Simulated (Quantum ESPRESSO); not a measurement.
# The (001) face of ScSi2 (slab Sc3Si4): surface electronic structure, part 2 of 7

Wanted: the bands by layer, the work function or ionisation potential, and valence spectra of the (001) face of ScSi2 (slab Sc3Si4).

Quantum ESPRESSO 7.5; DFT, PBE, plane waves, ultrasoft GBRV pseudopotentials, scalar-relativistic.

So far. Step 2 (The crystal that the slab is cut from): The run ends at a pressure of 24.88 GPa.

## Step 3: Relaxing the atoms

System of this step: Sc3Si4. The cell holds 7 atoms: 3 Sc and 4 Si. Cell: a = 3.660 Å, b = 3.660 Å, c = 21.740 Å, α = 90.0°, β = 90.0°, γ = 120.0°. It derives from ScSi2. How the cell was made: not stoichiometric; both faces alike. Regions: L1, 1 atom (1 Sc); L2, 2 atoms (2 Si); L3, 1 atom (1 Sc); rest, 3 atoms (2 Si and 1 Sc). Vacuum lies along c.

The cut or typed positions aren't at rest, and spectra shift with geometry, so the relaxation comes first. 1 atoms are held to stand for the bulk.

The input, relax.in:

```
&control
  calculation = 'relax'
  prefix = 'pes'
  outdir = './tmp'
  pseudo_dir = './pp'
  tprnfor = .true.
  nstep = 45
  forc_conv_thr = 0.00117
/
&system
  ibrav = 0
  nat = 7
  ntyp = 2
  ecutwfc = 40.0
  ecutrho = 200.0
  occupations = 'smearing'
  nbnd = 33
  smearing = 'fd'
  degauss = 0.00367
/
&electrons
  conv_thr = 7e-09
  mixing_beta = 0.3
  electron_maxstep = 120
  mixing_mode = 'local-TF'
/
&ions
/
ATOMIC_SPECIES
Sc 44.9559 sc_pbe_v1.uspp.F.UPF
Si 28.0850 si_pbe_v1.uspp.F.UPF
CELL_PARAMETERS angstrom
 3.660000000 0.000000000 0.000000000
 -1.830000000 3.169652978 0.000000000
 0.000000000 0.000000000 21.740000000
ATOMIC_POSITIONS crystal
Sc 0.000000000 0.000000000 0.678012879
Si 0.333333333 0.666666667 0.589006440
Si 0.666666667 0.333333333 0.589006440
Sc 0.000000000 0.000000000 0.500000000 0 0 0
Si 0.333333333 0.666666667 0.410993560
Si 0.666666667 0.333333333 0.410993560
Sc 0.000000000 0.000000000 0.321987121
K_POINTS automatic
12 12 1 0 0 0
```

Started as:

```
$ OMP_NUM_THREADS=1 mpirun -n 8 pw.x -nk 8 -in relax.in > relax.out
```

What it wrote:

```text
[banner, memory and clock lines left out]
Program PWSCF v.7.5 starts

          URL

     Message from routine setup:
     using ibrav=0 with symmetry is DISCOURAGED, use correct ibrav instead

     G-vector sticks info

     bravais-lattice index     =            0
     lattice parameter (alat)  =       6.9164  a.u.
     unit-cell volume          =    1701.9584 (a.u.)^3
     number of atoms/cell      =            7
     number of atomic types    =            2
     number of electrons       =        49.00
     number of Kohn-Sham states=           33
     kinetic-energy cutoff     =      40.0000  Ry
     charge density cutoff     =     200.0000  Ry
     scf convergence threshold =      7.0E-09
     mixing beta               =       0.3000
     number of iterations used =            8  local-TF  mixing
     energy convergence thresh.=      1.0E-04
     force convergence thresh. =      1.2E-03
     Exchange-correlation= SLA  PW   PBE  PBE
                           (   1   4   3   4   0   0   0)
     nstep                     =           45

     celldm(1)=   6.916398  celldm(2)=   0.000000  celldm(3)=   0.000000
     celldm(4)=   0.000000  celldm(5)=   0.000000  celldm(6)=   0.000000

     crystal axes: (cart. coord. in units of alat)
               a(1) = (   1.000000   0.000000   0.000000 )
               a(2) = (  -0.500000   0.866025   0.000000 )
               a(3) = (   0.000000   0.000000   5.939891 )

     reciprocal axes: (cart. coord. in units 2 pi/alat)
               b(1) = (  1.000000  0.577350 -0.000000 )
               b(2) = (  0.000000  1.154701  0.000000 )
               b(3) = (  0.000000 -0.000000  0.168353 )

     PseudoPot. # 1 for Sc read from file:
     ./pp/sc_pbe_v1.uspp.F.UPF
     Pseudo is Ultrasoft + core correction, Zval = 11.0
     Generated by new atomic code, or converted to UPF format
     Using radial grid of  849 points,  6 beta functions with:
                l(1) =   0
                l(2) =   0
                l(3) =   1
                l(4) =   1
                l(5) =   2
                l(6) =   2
     Q(r) pseudized with  6 coefficients,  rinner =    1.200   1.200   1.200
                                                       1.200   1.200

     PseudoPot. # 2 for Si read from file:
     ./pp/si_pbe_v1.uspp.F.UPF
     Pseudo is Ultrasoft + core correction, Zval =  4.0
     Generated by new atomic code, or converted to UPF format
     Using radial grid of  899 points,  6 beta functions with:
                l(1) =   0
                l(2) =   0
                l(3) =   1
                l(4) =   1
                l(5) =   2
                l(6) =   2
     Q(r) pseudized with  8 coefficients,  rinner =    0.900   0.900   0.900
                                                       0.900   0.900

     atomic species   valence    mass     pseudopotential
     Sc               11.00    44.95590     Sc( 1.00)
     Si                4.00    28.08500     Si( 1.00)

     24 Sym. Ops., with inversion, found

   Cartesian axes

     site n.     atom                  positions (alat units)
         1        Sc     tau(   1) = (   0.0000000   0.0000000   4.0273224  )
         2        Si     tau(   2) = (  -0.0000000   0.5773503   3.4986339  )
         3        Si     tau(   3) = (   0.5000000   0.2886751   3.4986339  )
         4        Sc     tau(   4) = (   0.0000000   0.0000000   2.9699454  )
         5        Si     tau(   5) = (  -0.0000000   0.5773503   2.4412568  )
         6        Si     tau(   6) = (   0.5000000   0.2886751   2.4412568  )
         7        Sc     tau(   7) = (   0.0000000   0.0000000   1.9125683  )

     number of k points=    19  Fermi-Dirac smearing, width (Ry)=  0.0037
                       cart. coord. in units 2pi/alat
        k(    1) = (   0.0000000   0.0000000   0.0000000), wk =   0.0138889
        k(    2) = (   0.0000000   0.0962250   0.0000000), wk =   0.0833333
        k(    3) = (   0.0000000   0.1924501   0.0000000), wk =   0.0833333
        k(    4) = (   0.0000000   0.2886751   0.0000000), wk =   0.0833333
        k(    5) = (   0.0000000   0.3849002   0.0000000), wk =   0.0833333
        k(    6) = (   0.0000000   0.4811252   0.0000000), wk =   0.0833333
        k(    7) = (   0.0000000  -0.5773503   0.0000000), wk =   0.0416667
        k(    8) = (   0.0833333   0.1443376   0.0000000), wk =   0.0833333
        k(    9) = (   0.0833333   0.2405626   0.0000000), wk =   0.1666667
        k(   10) = (   0.0833333   0.3367877   0.0000000), wk =   0.1666667
        k(   11) = (   0.0833333   0.4330127   0.0000000), wk =   0.1666667
        k(   12) = (   0.0833333   0.5292377   0.0000000), wk =   0.1666667
        k(   13) = (   0.1666667   0.2886751   0.0000000), wk =   0.0833333
        k(   14) = (   0.1666667   0.3849002   0.0000000), wk =   0.1666667
        k(   15) = (   0.1666667   0.4811252   0.0000000), wk =   0.1666667
        k(   16) = (   0.1666667   0.5773503   0.0000000), wk =   0.0833333
        k(   17) = (   0.2500000   0.4330127   0.0000000), wk =   0.0833333
        k(   18) = (   0.2500000   0.5292377   0.0000000), wk =   0.1666667
        k(   19) = (   0.3333333   0.5773503   0.0000000), wk =   0.0277778

     Dense  grid:    81317 G-vectors     FFT dimensions: (  32,  32, 192)

     Smooth grid:    58017 G-vectors     FFT dimensions: (  27,  27, 180)

     Check: negative core charge=   -0.000002

     Initial potential from superposition of free atoms

     starting charge      48.9901, renormalised to      49.0000

     negative rho (up, down):  8.670E-04 0.000E+00
     Starting wfcs are   55 randomized atomic wfcs

     per-process dynamical memory:    87.5 Mb

     Self-consistent Calculation

     iteration #  1     ecut=    40.00 Ry     beta= 0.30
     Davidson diagonalization with overlap
     ethr =  1.00E-02,  avg # of iterations =  3.7

     negative rho (up, down):  3.436E-05 0.000E+00

     total energy              =    -321.45432223 Ry
     estimated scf accuracy    <       2.80202175 Ry

     iteration #  2     ecut=    40.00 Ry     beta= 0.30
     Davidson diagonalization with overlap
     ethr =  5.72E-03,  avg # of iterations =  1.0

     negative rho (up, down):  1.236E-06 0.000E+00

     total energy              =    -321.06147787 Ry
     estimated scf accuracy    <       2.00120152 Ry

     iteration #  3     ecut=    40.00 Ry     beta= 0.30
     Davidson diagonalization with overlap
     ethr =  4.08E-03,  avg # of iterations =  3.2

     total energy              =    -321.21325782 Ry
     estimated scf accuracy    <       0.93487719 Ry

[...]
atom    7 type  1   force =    -0.00000000    0.00000000    0.00229648

     Total force =     0.007841     Total SCF correction =     0.000008
     Energy error            =      6.5E-05 Ry
     Gradient error          =      3.6E-03 Ry/Bohr

     number of scf cycles    =   6
     number of bfgs steps    =   5

     energy             old  =    -321.3133715972 Ry
     energy             new  =    -321.3134364004 Ry

     CASE: energy            _new < energy            _old

     WARNING: bfgs curvature condition failed, Theta= 0.864
     new trust radius        =       0.0042340703 bohr
     new conv_thr            =            7.0E-11 Ry

ATOMIC_POSITIONS (crystal)
[...]
Sc               0.0000000000        0.0000000000        0.5000000000    0   0   0
[...]
Si               0.6666666670        0.3333333330        0.4095486998
Sc               0.0000000000       -0.0000000000        0.3263387583

     XML data file
     NEW-OLD atomic charge density approx. for the potential

     Check: negative core charge=   -0.000002

[...]
per-process dynamical memory:   102.0 Mb

     Self-consistent Calculation

[...]
Threshold (ethr) on eigenvalues was too large:
     Diagonalizing with lowered threshold

[...]
ethr =  7.58E-08,  avg # of i
[... cut ...]
8293  -1.6258
[...]
k = 0.0000-0.5774 0.0000 (  7278 PWs)   bands (ev):

[...]
the Fermi energy is     3.4569 ev

!    total energy              =    -321.31351115 Ry
[...]
smearing contrib. (-TS)   =      -0.00304404 Ry
     internal energy E=F+TS    =    -321.31046711 Ry

     The total energy is F=E-TS. E is the sum of the following terms:
     one-electron contribution =   -1623.82578627 Ry
     hartree contribution      =     815.15118970 Ry
     xc contribution           =     -58.20638799 Ry
     ewald contribution        =     545.57051745 Ry

     convergence has been achieved in  12 iterations

[...]
Forces acting on atoms (cartesian axes, Ry/au):

     atom    1 type  1   force =    -0.00000000   -0.00000000   -0.00237373
     atom    2 type  2   force =     0.00000000    0.00000000   -0.00326239
     atom    3 type  2   force =    -0.00000000   -0.00000000   -0.00326239
     atom    4 type  1   force =     0.00000000    0.00000000    0.00000000
     atom    5 type  2   force =     0.00000000    0.00000000    0.00326239
     atom    6 type  2   force =    -0.00000000   -0.00000000    0.00326239
     atom    7 type  1   force =     0.00000000   -0.00000000    0.00237373

     Total force =     0.007338     Total SCF correction =     0.000009
     Energy error            =      7.5E-05 Ry
     Gradient error          =      3.3E-03 Ry/Bohr

     number of scf cycles    =   7
     number of bfgs steps    =   6

     energy             old  =    -321.3134364004 Ry
     energy             new  =    -321.3135111528 Ry

     CASE: energy            _new < energy            _old

     new trust radius        =       0.0063511054 bohr
     new conv_thr            =            7.0E-11 Ry

ATOMIC_POSITIONS (crystal)
Sc               0.0000000000        0.0000000000        0.6735066484
Si               0.3333333330        0.6666666670        0.5903168052
Si               0.6666666670        0.3333333330        0.5903168052
Sc               0.0000000000        0.0000000000        0.5000000000    0   0   0
Si               0.3333333330        0.6666666670        0.4096831948
Si               0.6666666670        0.3333333330        0.4096831948
Sc               0.0000000000       -0.0000000000        0.3264933516

     XML data file
     NEW-OLD atomic charge density approx. for the potential

     Check: negative core charge=   -0.000002

[...]
per-process dynamical memory:   102.0 Mb

     Self-consistent Calculation

[...]
total energy              =    -321.31360947 Ry
     estimated scf accuracy    <       0.00000001 Ry

     iteration #  8     ecut=    40.00 Ry     beta= 0.30
     Davidson diagonalization with overlap
     ethr =  2.22E-11,  avg # of iterations =  1.0

     negative rho (up, down):  7.675E-04 0.000E+00

     total energy              =    -321.31360947 Ry
     estimated scf accuracy    <          3.8E-09 Ry

     iteration #  9     ecut=    40.00 Ry     beta= 0.30
     Davidson diagonalization with overlap
     ethr =  7.86E-12,  avg # of iterations =  2.8

     negative rho (up, down):  7.700E-04 0.000E+00

     total energy              =    -321.31360947 Ry
     estimated scf accuracy    <          1.7E-09 Ry

     iteration # 10     ecut=    40.00 Ry     beta= 0.30
     Davidson diagonalization with overlap
     ethr =  3.55E-12,  avg # of iterations =  1.9

     negative rho (up, down):  7.716E-04 0.000E+00

     total energy              =    -321.31360947 Ry
     estimated scf accuracy    <          4.3E-10 Ry

     iteration # 11     ecut=    40.00 Ry     beta= 0.30
     Davidson diagonalization with overlap
     ethr =  8.82E-13,  avg # of iterations =  3.0

     negative rho (up, down):  7.731E-04 0.000E+00

     total energy              =    -321.31360947 Ry
     estimated scf accuracy    <          1.9E-10 Ry

     iteration # 12     ecut=    40.00 Ry     beta= 0.30
     Davidson diagonalization with overlap
     ethr =  3.83E-13,  avg # of iterations =  5.5

     negative rho (up, down):  7.733E-04 0.000E+00

     total energy              =    -321.31360947 Ry
     estimated scf accuracy    <          3.1E-09 Ry

     iteration # 13     ecut=    40.00 Ry     beta= 0.30
     Davidson diagonalization with overlap
     ethr =  3.83E-13,  avg # of iterations =  3.5

     negative rho (up, down):  7.736E-04 0.000E+00

     total energy              =    -321.31360947 Ry
     estimated scf accuracy    <          1.1E-09 Ry

     iteration # 14     ecut=    40.00 Ry     beta= 0.30
     Davidson diagonalization with overlap
     ethr =  3.83E-13,  avg # of iterations =  5.0

     negative rho (up, down):  7.738E-04 0.000E+00

     total energy              =    -321.31360947 Ry
     estimated scf accuracy    <          2.6E-10 Ry

     iteration # 15     ecut=    40.00 Ry     beta= 0.30
     Davidson diagonalization with overlap
     ethr =  3.83E-13,  avg # of iterations =  2.6

     negative rho (up, down):  7.742E-04 0.000E+00

     End of self-consistent calculation

[...]
k = 0.0000-0.5774 0.0000 (  7278 PWs)   bands (ev):

[...]
5.1787

          k = 0.0833 0.2406 0.0000 (  7246 PWs)   bands (ev):

[...]
5.3387

          k = 0.0833 0.3368 0.0000 (  7282 PWs)   bands (ev):

[...]
5.4618

          k = 0.0833 0.4330 0.0000 (  7292 PWs)   bands (ev):

[...]
5.6467

          k = 0.0833 0.5292 0.0000 (  7288 PWs)   bands (ev):

[...]
5.8786

          k = 0.1667 0.2887 0.0000 (  7287 PWs)   bands (ev):

[...]
5.6508

          k = 0.1667 0.3849 0.0000 (  7287 PWs)   bands (ev):

   -46.5118 -46.5117 -46.1478 -25.2657 -25.2640 -25.1622 -25.1622 -25.1121
   -25.1121 -24.8673 -24.8586 -24.8036  -8.4149  -8.1986  -4.3388  -4.1891
    -2.2483  -2.1030  -1.4550  -0.4714   1.3363   2.0999   2.4905   3.2025
     3.3495   3.8154   3.9105   4.4045   5.1892   5.2968   5.3870   5.5794
     5.6076

          k = 0.1667 0.4811 0.0000 (  7298 PWs)   bands (ev):

   -46.5102 -46.5102 -46.1462 -25.2622 -25.2605 -25.1757 -25.1756 -25.1203
   -25.1202 -24.8730 -24.8632 -24.8124  -7.6876  -7.5608  -5.3739  -5.1759
    -2.5701  -2.3966  -0.8106  -0.0390   0.7147   1.5644   2.5045   3.5302
     3.6052   3.7134   4.4213   4.5830   5.3653   5.4116   5.5181   5.5989
     5.8855

          k = 0.1667 0.5774 0.0000 (  7283 PWs)   bands (ev):

   -46.5097 -46.5097 -46.1456 -25.2608 -25.2592 -25.18
```

Elapsed: 5.5 min, on 8 MPI ranks of Arm Neoverse V2, shared host; 44 min of CPU time.

Step by step:

| step | energy less that of the first step (eV) | largest force (eV/Å) |
| --- | --- | --- |
| 1 | 0.0000 | 0.7415 |
| 2 | -0.0303 | 0.6335 |
| 3 | -0.0565 | 0.5105 |
| 4 | -0.0826 | 0.3201 |
| 5 | -0.0949 | 0.1016 |
| 6 | -0.0958 | 0.0918 |
| 7 | -0.0968 | 0.0839 |
| 8 | -0.0981 | 0.0763 |
| 9 | -0.0998 | 0.0666 |
| 10 | -0.1020 | 0.0531 |
| 11 | -0.1043 | 0.0327 |
| 12 | -0.1057 | 0.0018 |
| 13 | -0.1057 | 0.0002 |

The atoms that moved most (Å):

| atom | dx | dy | dz | length |
| --- | --- | --- | --- | --- |
| Sc7 | 0.000 | 0.000 | 0.140 | 0.140 |
| Sc1 | 0.000 | 0.000 | -0.140 | 0.140 |

Numbers from this step:

* free energy: -4371.7019 eV
* Fermi energy: 3.437 eV

The relaxation ends 15 meV an atom lower, with a reported largest force of 2.1e-4 eV/Å.

[end of part 2 of 7]

[Logs are printed without paths, hosts, clocks, repeated set-up lines and the standing remarks that a program may print on its own settings, such as how far it seeks lower states.]

[Hosts, paths, dates, database ids (printed as entryN), source tags and the programs' standing remarks are cut or masked in the printed files.]

[Maps of the electrostatic potential energy from the unnamed code leave out the sawtooth potential of an applied field or a dipole correction, so their vacuum need not be flat; work functions include it.]
